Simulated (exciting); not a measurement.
Two BSE runs for the Al K edge of RbAlF4, space group P4/mmm. Run A: exciting, all-electron LAPW+lo, LDA, exchange and screened direct term (singlet BSE), 4×4×2 shifted k points, 35 conduction bands, |G+q| up to 3 bohr⁻¹, full RPA screening with nempty = 62, Lorentzian half width 0.45 eV. Run B has a fault in its input.

Energy from the Kohn–Sham onset, core level to the lowest empty state found on the meshes used; one zero for both, scaled to A's maximum:

```tsv
E (eV)	A	B
-5.0	0.01	0.02
-4.5	0.02	0.02
-4.0	0.02	0.02
-3.5	0.02	0.03
-3.0	0.03	0.04
-2.5	0.04	0.05
-2.0	0.05	0.07
-1.5	0.07	0.11
-1.0	0.12	0.22
-0.5	0.24	0.43
0.0	0.40	0.56
0.5	0.54	0.73
1.0	0.71	0.82
1.5	0.74	0.81
2.0	0.92	0.85
2.5	0.94	0.71
3.0	0.63	0.47
3.5	0.47	0.39
4.0	0.61	0.55
4.5	0.81	0.76
5.0	0.52	0.50
5.5	0.37	0.36
6.0	0.27	0.24
6.5	0.18	0.17
7.0	0.15	0.15
7.5	0.13	0.13
8.0	0.15	0.14
8.5	0.16	0.16
9.0	0.15	0.16
9.5	0.14	0.14
10.0	0.13	0.14
10.5	0.14	0.14
11.0	0.13	0.13
11.5	0.14	0.14
12.0	0.14	0.13
12.5	0.13	0.12
13.0	0.14	0.13
13.5	0.13	0.12
14.0	0.11	0.11
14.5	0.10	0.10
15.0	0.12	0.12
15.5	0.13	0.14
16.0	0.13	0.14
16.5	0.13	0.14
17.0	0.12	0.11
17.5	0.10	0.09
18.0	0.08	0.08
18.5	0.07	0.07
19.0	0.06	0.06
19.5	0.05	0.05
20.0	0.05	0.05
20.5	0.05	0.05
```

What most likely went wrong in run B?

The basis cutoff rgkmax is far too low (basis cutoff rgkmax from 7 to 3.5). Against run A the r.m.s. difference is 19 %. The highest maximum lies at 2.1 eV (0.86), against 2.3 eV (1.00). The first bright state moves from -0.68 to -1.01 eV. The lowest bare transition of this run lies at 0.19 eV, against 0.54. A small basis shifts bands and core levels against each other. Other settings could leave a like mark; this is the change that was made.

Wall times in the study that this comes from, which may hold more runs than are used here (exciting, LDA, LAPW, RbAlF4, 6 atoms), all on 2 MPI ranks of Intel Xeon at 2.50GHz (Skylake/Cascade Lake), shared host:

| run | k-mesh | empty bands | runs | wall time |
| --- | --- | --- | --- | --- |
| SCF | 4×4×3 | – | 2 | 13 to 16 min each |
| core-level BSE | 4×4×2 | 35 | 1 | 59 min |
| SCF (altered settings) | 4×4×3 | – | 1 | 86 s |
| core-level BSE (altered settings) | 4×4×2 | 35 | 1 | 35 min |

Each time is that of one step. Some steps read the files of earlier runs, which need not all be listed here.

[Banner, clock and machine lines of the logs are left out without a mark of their own.]

[Logs are printed without paths, hosts, clocks, repeated set-up lines and the standing remarks that a program may print on its own settings, such as how far it seeks lower states.]

[Hosts, paths, dates, database ids (printed as entryN), source tags and the programs' standing remarks are cut or masked in the printed files.]
